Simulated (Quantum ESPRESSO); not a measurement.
Entries from a set of simulations; values are calculated unless marked as measured. Some values are withheld and marked by numbers in brackets.

### LiF (Griceite): modes at Γ and the response to a field

It takes space group Fm-3m (No. 225, cubic). The conventional cell has a = 4.066 Å, b = 4.066 Å, c = 4.066 Å, α = 90.00°, β = 90.00°, γ = 90.00°. Nearest to Li lie 6 F at 2.03 Å. Nearest to F lie 6 Li at 2.03 Å. Farther neighbours and most contacts between anions are not listed.

```xyz
2
Lattice="-2.0330 0.0000 2.0330 0.0000 2.0330 2.0330 -2.0330 2.0330 0.0000" Properties=species:S:1:pos:R:3 pbc="T T T"
Li    0.0000    0.0000    0.0000
F    -2.0330    2.0330    2.0330
```

| Property | Result |
| --- | --- |
| method | DFT PBE, scalar-relativistic, plane waves, GBRV ultrasoft pseudopotentials |
| program | Quantum ESPRESSO 7.5 |
| settings of one run | cutoff 55 Ry, 12×12×12 k-mesh, fixed occupations, response threshold 1.00e-18, field response on, q point (0, 0, 0) |
| notes | These are harmonic frequencies at zero temperature: anharmonic shifts and linewidths and thermal expansion are left out. |
| space group after relaxation | Fm-3m |
| volume per atom | 8.40 Å³ |
| gap on the k-mesh | 8.82 eV |
| highest optical zone-centre mode (no LO-TO term) | 269.4 cm⁻¹ |
| highest mode moved by the LO-TO term | [1] |
| mean high-frequency dielectric constant | 2.04 |
| largest Born charge in size (third of the trace) | 1.05 e |
| mean static dielectric constant | 10.8 |
| imaginary optical modes at the zone centre (no q mesh in this session) | none |

Q: Give the missing entries.

[1] highest mode moved by the LO-TO term (LiF (Griceite)): 620.3 cm⁻¹. Along the directions run, the highest mode that the macroscopic field moves lies at 620 cm⁻¹.

Measured cost of this study's runs, whether or not they are used above (PBE, LiF, 2 atoms), on shared hosts:

| program | run | k-mesh | cutoff | hardware | runs | wall time |
| --- | --- | --- | --- | --- | --- | --- |
| Quantum ESPRESSO's pw.x | SCF | 8×8×8 | 55 Ry | 4 MPI ranks of Arm Neoverse V2 | 1 | 1.4 s |
| Quantum ESPRESSO's pw.x | cell relaxation | 10×10×10 | 66 Ry | 4 MPI ranks of Arm Neoverse V2 | 1 | 8.6 s |
| Quantum ESPRESSO's pw.x | SCF | 12×12×12 | 55 Ry | 4 MPI ranks of Arm Neoverse V2 | 6 | 2.1 to 3.5 s each |
| Quantum ESPRESSO's ph.x | phonons by linear response | 12×12×12 | 55 Ry | 4 MPI ranks of Arm Neoverse V2 | 5 | 21 to 35 s each |
| Quantum ESPRESSO's dynmat.x | zone-centre modes, IR and Raman | 12×12×12 | 55 Ry | 1 thread of Arm Neoverse V2 | 2 | 0.44 to 0.45 s each |

Each time is that of one step. Some steps read the files of earlier runs, which need not all be listed here.

[Host names and launcher messages were left out of these logs when they were recorded.]

[Logs are printed without paths, hosts, clocks, repeated set-up lines and the standing remarks that a program may print on its own settings, such as how far it seeks lower states.]

[Hosts, paths, dates, database ids (printed as entryN), source tags and the programs' standing remarks are cut or masked in the printed files.]
